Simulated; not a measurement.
# Calculated records

### LiPd (Pm-3m): phonons and vibrational spectra

The structure is cubic, space group Pm-3m (No. 221). Conventional cell: a = 2.938 Å, b = 2.938 Å, c = 2.938 Å, α = 90.00°, β = 90.00°, γ = 90.00°. Nearest to Li lie 8 Pd at 2.54 Å. Pd has 8 Li at 2.54 Å nearest. Farther neighbours are not listed.

* method: DFT PBEsol, scalar-relativistic, plane waves, PAW; PAW set soft_1
* program: unnamed code
* settings of one run: cutoff 420 eV, 16×16×16 k-mesh, 4×4×4 q-mesh, Methfessel-Paxton occupations, smearing width 0.2 eV, PAW set soft 1
* cost: 4 runs, 4.2 min in all on 4 threads of Arm Neoverse V2, shared host (the runs of this entry)
* notes: The program’s warnings: eigensolver not converged. With no gap, or one that is small against the smearing, the frequencies hang on the k mesh and the smearing, most of all near Kohn anomalies. The phonon runs are without spin polarisation, although the cell has an odd electron count. The PAW files were made for PBE and serve the other functionals too. A phonon run warned that its eigensolver left some bands unconverged in a pass. These are harmonic frequencies at zero temperature: anharmonic shifts, linewidths and thermal expansion are left out.
* space group after relaxation (within 0.01 Å): Pm-3m
* volume per atom: 12.7 Å³
* electronic character: no gap on this mesh
* highest optical mode at the zone centre (no LO-TO term): 393 cm⁻¹
* lowest optical zone-centre mode: 393 cm⁻¹
* lowest mode on the q mesh (acoustic modes at Γ apart): 54.5 cm⁻¹
* highest frequency on the path or at a solved wavevector: 457 cm⁻¹
* zero-point energy per atom: 47.0 meV
* heat capacity at 300 K: 21.4 J/(mol atoms K)
* vibrational entropy at 300 K: 28.4 J/(mol atoms K)
* Debye temperature (second moment): 552 K
* imaginary modes on the 4×4×4 q mesh: none

The structure is a minimum as far as tested: no mode is imaginary at the 10 irreducible wavevectors of the 4×4×4 mesh, and the softest away from the acoustic zeros lies at 54 cm⁻¹. The optical modes at Γ form one degenerate level at 393 cm⁻¹.

[Hosts, paths, dates, database ids (printed as entryN), source tags and the programs' standing remarks are cut or masked in the printed files.]
